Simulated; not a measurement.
# CaO (Fm-3m): Sc_Ca, q = −1

Aim: the structure, spin and electronic states of Sc_Ca in CaO (Fm-3m) with charge −1. The model is a cell of 54 host atoms with 1 Ca taken out and 1 Sc put in.

Program: an electronic-structure code. Level of theory: plane-wave PAW DFT, r2SCAN; relaxation and single points of a defect supercell at fixed charge in a uniform background. Results are calculated unless marked as measured.

### Step 1. The structure

The cell holds 54 atoms: 26 Ca, 27 O and 1 Sc. Its edges and angles: a = 10.173 Å, b = 10.173 Å, c = 10.173 Å, α = 60.0°, β = 60.0°, γ = 60.0°. It derives from CaO (space group Fm-3m). Nearest the centre at fractional (0.667, 0.667, 0.333): Sc51 at 0.00 Å, O28 at 2.40 Å, O44 at 2.40 Å, O32 at 2.40 Å, O34 at 2.40 Å, O46 at 2.40 Å, O50 at 2.40 Å, Ca21 at 3.39 Å. The cell carries charge −1.

Screening for the image-charge correction: ε∞ = 3.85, ε0 = 16.67, computed on the host (DFPT, PBEsol, on the r2SCAN cell), and a cell off the functional's own equilibrium shifts the ionic part.

The cell's shortest repeat is 10.2 Å.

Spin is on, and the cell's moment is fixed at 2 μB.

### Step 2. Geometry, r2SCAN

Each atom starts 0.05 Å or so off its site in a random direction: a symmetric start keeps its symmetry, and would miss off-centre moves and Jahn–Teller distortions. Forces are taken at one point at (¼, ¼, ¼). The cell holds 1 electron more than the neutral one, with a uniform background that keeps it neutral on the whole. The moment is locked at 2 μB to get this spin state; other moments, where tried, are runs of their own.

File qm1_M2.relax/input.yaml:

```yaml
crystal:
  lattice:
    - [0.0, 7.19307716, 7.19307716]
    - [7.19307716, 0.0, 7.19307716]
    - [7.19307716, 7.19307716, 0.0]
  atoms:
    - { symbol: Ca, position: [0.0, 0.0, 0.0] }
    - { symbol: O, position: [0.16666667, 0.16666667, 0.16666667] }
    - { symbol: Ca, position: [0.0, 0.0, 0.33333333] }
    - { symbol: O, position: [0.16666667, 0.16666667, 0.5] }
    - { symbol: Ca, position: [0.0, 0.0, 0.66666667] }
    - { symbol: O, position: [0.16666667, 0.16666667, 0.83333333] }
    - { symbol: Ca, position: [0.0, 0.33333333, 0.0] }
    - { symbol: O, position: [0.16666667, 0.5, 0.16666667] }
    - { symbol: Ca, position: [0.0, 0.33333333, 0.33333333] }
    - { symbol: O, position: [0.16666667, 0.5, 0.5] }
    - { symbol: Ca, position: [0.0, 0.33333333, 0.66666667] }
    - { symbol: O, position: [0.16666667, 0.5, 0.83333333] }
    - { symbol: Ca, position: [0.0, 0.66666667, 0.0] }
    - { symbol: O, position: [0.16666667, 0.83333333, 0.16666667] }
    - { symbol: Ca, position: [0.0, 0.66666667, 0.33333333] }
    - { symbol: O, position: [0.16666667, 0.83333333, 0.5] }
    - { symbol: Ca, position: [0.0, 0.66666667, 0.66666667] }
    - { symbol: O, position: [0.16666667, 0.83333333, 0.83333333] }
    - { symbol: Ca, position: [0.33333333, 0.0, 0.0] }
    - { symbol: O, position: [0.5, 0.16666667, 0.16666667] }
    - { symbol: Ca, position: [0.33333333, 0.0, 0.33333333] }
    - { symbol: O, position: [0.5, 0.16666667, 0.5] }
    - { symbol: Ca, position: [0.33333333, 0.0, 0.66666667] }
    - { symbol: O, position: [0.5, 0.16666667, 0.83333333] }
    - { symbol: Ca, position: [0.33333333, 0.33333333, 0.0] }
    - { symbol: O, position: [0.5, 0.5, 0.16666667] }
    - { symbol: Ca, position: [0.33333333, 0.33333333, 0.33333333] }
    - { symbol: O, position: [0.5, 0.5, 0.5] }
    - { symbol: Ca, position: [0.33333333, 0.33333333, 0.66666667] }
    - { symbol: O, position: [0.5, 0.5, 0.83333333] }
    - { symbol: Ca, position: [0.33333333, 0.66666667, 0.0] }
    - { symbol: O, position: [0.5, 0.83333333, 0.16666667] }
    - { symbol: Ca, position: [0.33333333, 0.66666667, 0.33333333] }
    - { symbol: O, position: [0.5, 0.83333333, 0.5] }
    - { symbol: Ca, position: [0.33333333, 0.66666667, 0.66666667] }
    - { symbol: O, position: [0.5, 0.83333333, 0.83333333] }
    - { symbol: Ca, position: [0.66666667, 0.0, 0.0] }
    - { symbol: O, position: [0.83333333, 0.16666667, 0.16666667] }
    - { symbol: Ca, position: [0.66666667, 0.0, 0.33333333] }
    - { symbol: O, position: [0.83333333, 0.16666667, 0.5] }
    - { symbol: Ca, position: [0.66666667, 0.0, 0.66666667] }
    - { symbol: O, position: [0.83333333, 0.16666667, 0.83333333] }
    - { symbol: Ca, position: [0.66666667, 0.33333333, 0.0] }
    - { symbol: O, position: [0.83333333, 0.5, 0.16666667] }
    - { symbol: Ca, position: [0.66666667, 0.33333333, 0.33333333] }
    - { symbol: O, position: [0.83333333, 0.5, 0.5] }
    - { symbol: Ca, position: [0.66666667, 0.33333333, 0.66666667] }
    - { symbol: O, position: [0.83333333, 0.5, 0.83333333] }
    - { symbol: Ca, position: [0.66666667, 0.66666667, 0.0] }
    - { symbol: O, position: [0.83333333, 0.83333333, 0.16666667] }
    - { symbol: Sc, position: [0.66666667, 0.66666667, 0.33333333], spin: 2.0 }
    - { symbol: O, position: [0.83333333, 0.83333333, 0.5] }
    - { symbol: Ca, position: [0.66666667, 0.66666667, 0.66666667] }
    - { symbol: O, position: [0.83333333, 0.83333333, 0.83333333] }
  host:
    repeats: [3, 3, 3]
    atoms:
      - { symbol: Ca, position: [0.0, 0.0, 0.0] }
      - { symbol: O, position: [0.5, 0.5, 0.5] }
total_charge: -1
basis:
  ecutwfc: 500
  xc_grid: 2
hamiltonian:
  xc: r2scan
  pseudopotentials: { kind: paw, paw: { folder: soft_1 } }
kpoints:
  mp_grid: { grid: [1, 1, 1], shift: [0.25, 0.25, 0.25] }
magnetization:
  spin_polarized: true
  initial_magnetization: 2
  spin_locking: { lock_magnetization: hard }
scf:
  occupations: { method: fixed }
  max_iter: 80
output:
  forces: true
  charged_corrections:
    epsilon: 3.85
    static_epsilon: 16.67
    defect_position: [0.666667, 0.666667, 0.333333]
relax:
  f_tol: 0.02
  max_steps: 80
  random_displacement: { amplitude: 0.05, seed: 5618 }
checkpoint:
  write: "../qm1_M2.relax.run"
  compress: false
  write_wavefunctions: true
  write_every: 100000
```

Started as:

```bash
$ dft run input.yaml --threads 4 --pin off --max-ram 15073MiB --backend cpu --events-out ev --progress --plain --runs-dir out
```

Numbers of over 12 decimals in the logs are rounded to 6 here.

Output:

```text
[... repeated set-up lines and file paths are left out, and long positions are rounded to six places ...]
Warning: This run holds its total moment fixed (magnetization.spin_locking.lock_magnetization: hard) and mixes its density by anderson or broyden (scf.mixing.algorithm, typed or taken by auto). [...]
Engine: dft, x86_64-unknown-linux-gnu
Pseudopotentials: kind: paw
Pseudopotential: Ca, paw, valence charge 10, recommended cutoff 500 eV (meta_gga), soft_1/Ca.paw
Pseudopotential: O, paw, valence charge 6, recommended cutoff 500 eV (meta_gga), soft_1/O.paw
Pseudopotential: Sc, paw, valence charge 11, recommended cutoff 500 eV (meta_gga), soft_1/Sc.paw
Functional definition: r2SCAN
  parameter k0 = 0.174
  parameter k1 = 0.065
  parameter a1 = 4.9479
  exchange = r2scan_x(k0 = k0, k1 = k1, a1 = a1)
  correlation = r2scan_c
Crystal: 54 atoms, lattice volume = 744.345 Å³
Basis set: ecut = 500 eV, 18883 PW (Γ), exchange–correlation on 150×150×150 points (8 copies of the dense FFT grid, shifted against one another)
Bands: 272, of which v1, the nominal top of the filled ones, is band 217 counted from 1 (216 counted from 0)
Symmetry: 1 space group operations
k-points: 1
Non-local potential: Ca, projectors of the file, l = 0: 3, l = 1: 2, l = 2: 2
Non-local potential: O, projectors of the file, l = 0: 2, l = 1: 2, l = 2: 1
Non-local potential: Sc, projectors of the file, l = 0: 3, l = 1: 2, l = 2: 3, l = 3: 1
PAW form: soft (Blöchl's): semilocal exchange-correlation on the pseudo side does not see the compensation charge
PAW frozen core: Ca, regenerated for the run's functional (the file was generated under x = pbe(κ = 0.804, μ = 0.219515), c = pbe(β = 0.066725))
PAW frozen core: O, regenerated for the run's functional (the file was generated under x = pbe(κ = 0.804, μ = 0.219515), c = pbe(β = 0.066725))
PAW frozen core: Sc, regenerated for the run's functional (the file was generated under x = pbe(κ = 0.804, μ = 0.219515), c = pbe(β = 0.066725))
PAW one-centre angular grid: Ca, 302 points (default); XC on 160 Gauss nodes
PAW one-centre angular grid: O, 302 points (default); XC on 160 Gauss nodes
PAW one-centre angular grid: Sc, 590 points (default); XC on 224 Gauss nodes
Initial density: superposition of atomic densities (chi_scale 0.1, normalization cell, long waves kept (reshape's long-wave potential 0.07 eV rms))
Starting moments: Σ|m| = 2 μB on 1 of 54 sites
Initial wavefunctions: pseudopotential atomic-orbital guess
Functional: x = r2scan, c = r2scan; τ floored in thin density (d = 2e-4 eV/Å³)
SCF iter   1: F=—  HF=-64949.638836 eV  |F-HF|=—  |Δ(HF+E_count)|=         —  Δρ=4.94e-2 (↑4.94e-2 ↓4.70e-2)  dr2=5.53e1  dr2_τ=3.58e-1  dr2_m=1.97e0  M=2.000 μB ∫|m|=2.215 μB  β_m=1.20  ethr=3.10e-3  ⟨swp⟩=9.0  Hψ=3463  notcnv=0  defer=101
preconditioner: auto → Resta (q_TF=auto, 2.494 Å⁻¹)  ε∞=3.2  [insulator: Δε(μ)=0.033 eV  Ē_g=17.818 eV  n_scr=180 (ndim 8)  ℏωp=26.3 eV  f_vac=0.000  ε∞_Penn≈3.2]
spin=Collinear: Resta preconditioning applied to the charge; magnetization (m = ρ↑ − ρ↓) channel mixes plain (no charge-response kernel on spin).
SCF iter   2: F=—  HF=-64943.448186 eV  |F-HF|=—  |Δ(HF+E_count)|=    6.19e0  Δρ=1.92e-2 (↑1.91e-2 ↓1.92e-2)  dr2=1.04e1  dr2_τ=2.26e-1  dr2_m=1.71e-1  M=2.000 μB ∫|m|=2.288 μB  β_m=1.20  ethr=3.10e-3  ⟨swp⟩=4.5  Hψ=1058  notcnv=0  defer=99  κ⁻¹=1.0e0(r=1)
SCF iter   3: F=—  HF=-64944.266500 eV  |F-HF|=—  |Δ(HF+E_count)|=   8.18e-1  Δρ=1.35e-2 (↑1.35e-2 ↓1.19e-2)  dr2=5.29e0  dr2_τ=5.82e-2  dr2_m=3.66e-2  M=2.000 μB ∫|m|=2.252 μB  β_m=1.20  ethr=2.39e-3  ⟨swp⟩=4.5  Hψ=977  notcnv=0  defer=98  κ⁻¹=6.8e-2(r=2)
SCF iter   4: F=—  HF=-64944.914581 eV  |F-HF|=—  |Δ(HF+E_count)|=   6.48e-1  Δρ=9.00e-3 (↑8.74e-3 ↓9.00e-3)  dr2=2.18e0  dr2_τ=2.93e-2  dr2_m=6.36e-2  M=2.000 μB ∫|m|=2.188 μB  β_m=1.20  ethr=1.22e-3  ⟨swp⟩=3.5  Hψ=1041  notcnv=0  defer=104  κ⁻¹=4.5e-2(r=3)
SCF iter   5: F=—  HF=-64945.650658 eV  |F-HF|=—  |Δ(HF+E_count)|=   7.36e-1  Δρ=6.16e-3 (↑6.16e-3 ↓4.51e-3)  dr2=1.25e0  dr2_τ=1.24e-2  dr2_m=2.33e-2  M=2.000 μB ∫|m|=2.199 μB  β_m=1.20  ethr=5.02e-4  ⟨swp⟩=3.0  Hψ=898  notcnv=0  defer=102  κ⁻¹=6.1e-3(r=4)
SCF iter   6: F=—  HF=-64945.748891 eV  |F-HF|=—  |Δ(HF+E_count)|=   9.82e-2  Δρ=2.36e-3 (↑2.36e-3 ↓2.27e-3)  dr2=1.06e-1  dr2_τ=2.48e-3  dr2_m=1.18e-3  M=2.000 μB ∫|m|=2.204 μB  β_m=1.20  ethr=2.88e-4  ⟨swp⟩=4.0  Hψ=939  notcnv=0  defer=106  κ⁻¹=1.5e-3(r=5)
SCF iter   7: F=—  HF=-64945.774352 eV  |F-HF|=—  |Δ(HF+E_count)|=   2.55e-2  Δρ=1.63e-3 (↑1.63e-3 ↓1.45e-3)  dr2=5.57e-2  dr2_τ=1.05e-3  dr2_m=1.30e-3  M=2.000 μB ∫|m|=2.196 μB  β_m=1.20  ethr=2.44e-5  ⟨swp⟩=2.5  Hψ=902  notcnv=0  defer=106  κ⁻¹=2.7e-4(r=6)
SCF iter   8: F=—  HF=-64945.786426 eV  |F-HF|=—  |Δ(HF+E_count)|=   1.21e-2  Δρ=1.18e-3 (↑1.18e-3 ↓3.95e-4)  dr2=2.94e-2  dr2_τ=3.14e-4  dr2_m=2.04e-3  M=2.000 μB ∫|m|=2.190 μB  β_m=1.20  ethr=1.28e-5  ⟨swp⟩=4.5  Hψ=899  notcnv=0  defer=106  κ⁻¹=8.0e-5(r=7)
SCF iter   9: F=—  HF=-64945.785814 eV  |F-HF|=—  |Δ(HF+E_count)|=   6.12e-4  Δρ=2.13e-4 (↑2.13e-4 ↓1.94e-4)  dr2=5.82e-4  dr2_τ=2.46e-5  dr2_m=1.47e-5  M=2.000 μB ∫|m|=2.190 μB  β_m=1.20  ethr=6.77e-6  ⟨swp⟩=4.0  Hψ=895  notcnv=0  defer=106  κ⁻¹=6.8e-6(r=8)
SCF iter  10: F=—  HF=-64945.787750 eV  |F-HF|=—  |Δ(HF+E_count)|=   1.94e-3  Δρ=1.29e-4 (↑1.29e-4 ↓1.22e-4)  dr2=2.26e-4  dr2_τ=8.82e-6  dr2_m=1.62e-6  M=2.000 μB ∫|m|=2.189 μB  β_m=1.20  ethr=1.34e-7  ⟨swp⟩=2.0  Hψ=792  notcnv=0  defer=106  κ⁻¹=1.2e-5(r=8)
SCF iter  11: F=—  HF=-64945.788006 eV  |F-HF|=—  |Δ(HF+E_count)|=   2.56e-4  Δρ=3.22e-5 (↑3.22e-5 ↓2.58e-5)  dr2=1.93e-5  dr2_τ=2.36e-7  dr2_m=9.17e-7  M=2.000 μB ∫|m|=2.188 μB  β_m=1.20  ethr=5.20e-8  ⟨swp⟩=2.5  Hψ=886  notcnv=0  defer=106  κ⁻¹=2.6e-6(r=8)
SCF iter  12: F=—  HF=-64945.788010 eV  |F-HF|=—  |Δ(HF+E_count)|=   3.41e-6  Δρ=2.13e-5 (↑2.13e-5 ↓1.37e-5)  dr2=1.02e-5  dr2_τ=1.21e-7  dr2_m=4.17e-7  M=2.000 μB ∫|m|=2.188 μB  β_m=1.20  ethr=2.30e-9  ⟨swp⟩=4.0  Hψ=1424  notcnv=0  κ⁻¹=1.1e-6(r=8)
SCF iter  13: F=-64945.788014 eV  HF=-64945.788012 eV  |F-HF|=1.86e-6  |Δ(HF+E_count)|=   2.70e-6  Δρ=1.33e-5 (↑1.33e-5 ↓1.03e-5)  dr2=3.27e-6  dr2_τ=5.61e-8  dr2_m=4.69e-8  M=2.000 μB ∫|m|=2.188 μB  ethr=2.30e-9  ⟨swp⟩=4.0  Hψ=1238  notcnv=0
SCF 1 converged in 13 iterations: F = -64945.788014 eV  dr2 = 3.27e-6
  greatest PAW one-centre occupation: 0.998 electrons in one spin orbital (limit 2), on the Sc atom at site 50 (counted from 0), in its partial waves of l = 0
[...]
SCF iter   5: F=—  HF=-64946.457758 eV  |F-HF|=—  |Δ(HF+E_count)|=   1.44e-3  Δρ=1.71e-5 (↑1.71e-5 ↓1.71e-5)  dr2=9.52e-6  dr2_τ=1.06e-7  dr2_m=9.62e-8  M=2.000 μB ∫|m|=2.221 μB  β_m=1.20  ethr=7.19e-9  ⟨swp⟩=2.0  Hψ=825  notcnv=0  defer=100  κ⁻¹=3.0e-4(r=4)
SCF iter   6: F=—  HF=-64946.457758 eV  |F-HF|=—  |Δ(HF+E_count)|=   4.06e-7  Δρ=1.12e-5 (↑1.08e-5 ↓1.12e-5)  dr2=2.68e-6  dr2_τ=5.89e-8  dr2_m=1.69e-7  M=2.000 μB ∫|m|=2.221 μB  β_m=1.20  ethr=2.19e-9  ⟨swp⟩=2.0  Hψ=830  notcnv=0  defer=100  κ⁻¹=2.9e-4(r=5)
SCF iter   7: F=—  HF=-64946.457759 eV  |F-HF|=—  |Δ(HF+E_count)|=   1.13e-6  Δρ=7.20e-6 (↑7.20e-6 ↓4.82e-6)  dr2=1.33e-6  dr2_τ=1.69e-8  dr2_m=3.33e-8  M=2.000 μB ∫|m|=2.221 μB  β_m=1.20  ethr=6.18e-10  ⟨swp⟩=2.0  Hψ=876  notcnv=0  defer=100  κ⁻¹=4.5e-5(r=6)
SCF iter   8: F=—  HF=-64946.457759 eV  |F-HF|=—  |Δ(HF+E_count)|=   6.66e-9  Δρ=3.60e-6 (↑3.60e-6 ↓3.39e-6)  dr2=2.41e-7  dr2_τ=4.38e-9  dr2_m=2.33e-9  M=2.000 μB ∫|m|=2.221 μB  β_m=1.20  ethr=3.06e-10  ⟨swp⟩=2.0  Hψ=830  notcnv=0  defer=100  κ⁻¹=1.0e-5(r=7)
SCF iter   9: F=—  HF=-64946.457760 eV  |F-HF|=—  |Δ(HF+E_count)|=   8.08e-8  Δρ=1.76e-6 (↑1.45e-6 ↓1.76e-6)  dr2=4.69e-8  dr2_τ=9.34e-10  dr2_m=1.99e-9  M=2.000 μB ∫|m|=2.221 μB  β_m=1.20  ethr=2.30e-11  ⟨swp⟩=3.0  Hψ=1420  notcnv=0  κ⁻¹=4.3e-6(r=8)
SCF iter  10: F=—  HF=-64946.457760 eV  |F-HF|=—  |Δ(HF+E_count)|=   3.98e-8  Δρ=8.05e-7 (↑8.05e-7 ↓6.47e-7)  dr2=7.49e-9  dr2_τ=2.46e-10  dr2_m=1.08e-9  M=2.000 μB ∫|m|=2.221 μB  β_m=1.20  ethr=1.08e-11  ⟨swp⟩=3.0  Hψ=1367  notcnv=0  κ⁻¹=2.3e-5(r=8)
SCF iter  11: F=-64946.457760 eV  HF=-64946.457760 eV  |F-HF|=1.73e-9  |Δ(HF+E_count)|=   5.73e-9  Δρ=6.65e-7 (↑6.65e-7 ↓4.79e-7)  dr2=5.13e-9  dr2_τ=1.52e-10  dr2_m=3.78e-10  M=2.000 μB ∫|m|=2.221 μB  ethr=1.73e-12  ⟨swp⟩=3.0  Hψ=1206  notcnv=0
SCF 8 converged in 11 iterations: F = -64946.457760 eV  dr2 = 5.13e-9
relax step   8: F+E_penalty+E_count = -64946.45775956 eV  Δ(F+E_penalty+E_count) = -5.055e-4 eV  max|allowed force component| = 4.187e-3 eV/Å  Δτ_max = 0.0025 Å  (11 SCF iters, accepted)
NSCF: frozen V_eff on 1 k-points
the band table was solved once a step of the walk had ended and its energy, with any forces and stress, was formed, with the checks that follow a solve (2506 applications of the Hamiltonian). They found nothing against the state; [...]
iter 1 solved again at ethr=1.20e-12 eV; its pass at ethr=3.10e-3 eV (dr2=5.19e-9 eV) is discarded
SCF iter   1: F=—  HF=-64946.457760 eV  |F-HF|=—  |Δ(HF+E_count)|=         —  Δρ=6.66e-7 (↑6.66e-7 ↓4.79e-7)  dr2=5.13e-9  dr2_τ=1.52e-10  dr2_m=3.80e-10  M=2.000 μB ∫|m|=2.221 μB  β_m=1.20  ethr=1.20e-12  ⟨swp⟩=2.0  Hψ=1918  notcnv=0
SCF iter   2: F=-64946.457760 eV  HF=-64946.457760 eV  |F-HF|=3.71e-10  |Δ(HF+E_count)|=   2.38e-9  Δρ=5.89e-7 (↑5.89e-7 ↓3.92e-7)  dr2=5.08e-9  dr2_τ=8.06e-11  dr2_m=1.54e-10  M=2.000 μB ∫|m|=2.221 μB  ethr=1.18e-12  ⟨swp⟩=3.0  Hψ=966  notcnv=0
SCF 9 converged in 2 iterations: F = -64946.457760 eV  dr2 = 5.08e-9
NSCF: frozen V_eff on 1 k-points
the band table was solved once a step of the walk had ended and its energy, with any forces and stress, was formed, with the checks that follow a solve (1754 applications of the Hamiltonian). They found nothing against the state; [...]
SCF converged after 2 iterations
Stability not checked: this state was not tested for a lower state beside it, because the mixer in use, unlike msr1, does not test its closes by its own steps (another_mixer; see scf.mixing.algorithm and scf.lower_state_search)
Magnetization: 2.0000 μB (218.0000 up, 216.0000 down)
Absolute magnetization: 2.2226 μB (∫|ρ↑−ρ↓|, with the PAW one-centre terms)
Spin contamination: 0.0023 ħ² per cell (⟨S²⟩ above its minimum at these occupations)
Per-site moments (μB) at R_I (Å): [(0.025871, 0.986643), (-0.00115604, 0.987998), (0.013241, 0.987998), [... 51 left out ...]
Free energy (F): -64946.457760 eV
Harris-Foulkes:  -64946.457760 eV  (|F-HF|=3.71e-10)
Internal energy: -64946.457760 eV  (E = F + TS)
E sigma→0 (E₀):  -64946.457760 eV
Fermi energy:    11.836619 (↑ 11.836619, ↓ 7.316189) eV
--- Per-component energies (eV) ---
  E_band       = -3085.055664
  E_kinetic    = 11490.129241
  E_local      = -24177.892580  (includes V_loc(G=0)·N_el)
  E_nonlocal   = 3868.484002
  E_hartree    = 8054.315487
  E_xc         = -5366.658695
  E_vxc        = -7641.268658  (∫ρ·V_xc dr)
  E_paw        = -28095.523474  (= ΣΔE_a)
  E_vpaw       = -3203.079658  (= ΣTr[D̂ρ^β])
  E_aug_tail   = 0.007171  (compensation charges beyond the density's cutoff)
  E_vtau       = 469.933830  (kinetic-family band-sum trace: ∫τ·v_τ [+ j·A + Jᵃ·Aᵃ] dr)
  E_ewald      = -30712.480707
  E_core_change = -6.838206  (= ΣΔE_core)
  E_smearing   = -0.000000  (= −TS)
  E_closure    = -0.000000  (closes the sum)
  E_deformation_potential = -19.288891  (in the stress; not in F)
  Σ components = -64946.457760   (vs F -64946.457760, Δ=0.00e0)
--- Forces (eV/Å), atoms counted from 1 ---
  atom   1  Ca     0.00109917    -0.00118571    -0.00098567
  atom   2  O      0.00042091    -0.00098771    -0.00118793
  [... 25 atoms left out ...]
  atom  28  O     -0.00108171    -0.00147147     0.00113550
  [... 3 atoms left out ...]
  atom  32  O     -0.00102677    -0.00216367    -0.00002752
  atom  33  Ca     0.00029159    -0.00138214     0.00040562
  atom  34  O      0.00415869     0.00030488     0.00163871
  atom  35  Ca     0.00024296    -0.00107588     0.00215955
  [... 8 atoms left out ...]
  atom  44  O     -0.00008923    -0.00286328    -0.00154096
  atom  45  Ca    -0.00060906    -0.00264746    -0.00001416
  atom  46  O      0.00216784    -0.00173456     0.00075824
  [... 3 atoms left out ...]
  atom  50  O      0.00228908    -0.00078624    -0.00133582
  atom  51  Sc     0.00260256    -0.00350217     0.00133019
  [... 3 atoms left out ...]
  max |Σ_I F_I| component: 6.87e-2 eV/Å
--- Charged-cell corrections in eV (Makov–Payne, q = -1.000 e, ε = 16.670) ---
  F (periodic)     = -64946.457760  (uncorrected; the corrections below are reported, never added to it)
  E_corr1          = +0.137647  (monopole, q²α_M/2εL)
  F Makov-Payne    = -64946.320112  (F + E_corr1; no measured alignment; for a localised charge, not one spread in a band: unchecked)
  no potential alignment in this run, which stands beside a crystal: run the host's input off dft write-host-input, and read the two finished runs by dft place-levels (neither reads a slab, a wire or a sheet, whose cell leaves a vacuum)
--- Band table (eV) ---
  k-point 0 ↑: bands = ["-41.1766", "-31.6006", "-31.5606", "-31.5572", [... 264 left out ...] "15.7341", "15.7900", "15.7902", "15.8425"]
  k-point 0 ↓: bands = ["-40.6750", "-31.5656", "-31.5248", "-31.5211", [... 264 left out ...] "15.7988", "15.8600", "15.8601", "15.8999"]
--- Relaxed structure (8 steps of the walk, 7 accepted, 0 SCFs on fresh bases) ---
  F+E_penalty+E_count = -64946.45775956 eV   max|allowed force component| = 4.187e-3 eV/Å
  atoms:
    - { symbol: Ca, position: [-0.000796, 0.000501, 0.000468] }
    - { symbol: O, position: [0.166201, 0.167495, 0.165804] }
    [... 25 atoms left out ...]
    - { symbol: O, position: [0.506739, 0.507975, 0.491631] }
    [... 3 atoms left out ...]
    - { symbol: O, position: [0.506815, 0.825658, 0.173995] }
    - { symbol: Ca, position: [0.333418, 0.667857, 0.333716] }
    - { symbol: O, position: [0.507805, 0.826460, 0.492312] }
    - { symbol: Ca, position: [0.334657, 0.667275, 0.664618] }
    [... 8 atoms left out ...]
    - { symbol: O, position: [0.824451, 0.508076, 0.174017] }
    - { symbol: Ca, position: [0.666595, 0.334639, 0.333773] }
    - { symbol: O, position: [0.825415, 0.508883, 0.492435] }
    [... 3 atoms left out ...]
    - { symbol: O, position: [0.825462, 0.826617, 0.174744] }
    - { symbol: Sc, position: [0.666160, 0.667205, 0.333216] }
    [... 3 atoms left out ...]
```

Elapsed: 4.9 min, on 4 threads of Intel Xeon Platinum 8259CL at 2.50GHz (Skylake/Cascade Lake), shared host; peak memory 3.3 GiB; 19 min of CPU time.

(Part 1 of 2 ends here.)

[Logs are printed without paths, hosts, clocks, repeated set-up lines and the standing remarks that a program may print on its own settings, such as how far it seeks lower states.]

[Hosts, paths, dates, database ids (printed as entryN), source tags and the programs' standing remarks are cut or masked in the printed files.]

[A defect's name tells the site on which it was built; relaxed atoms can leave that site.]

[For some hosts the program warned that the k-mesh of the response run may be too coarse for force constants and the static dielectric constant; such warnings are not shown here.]
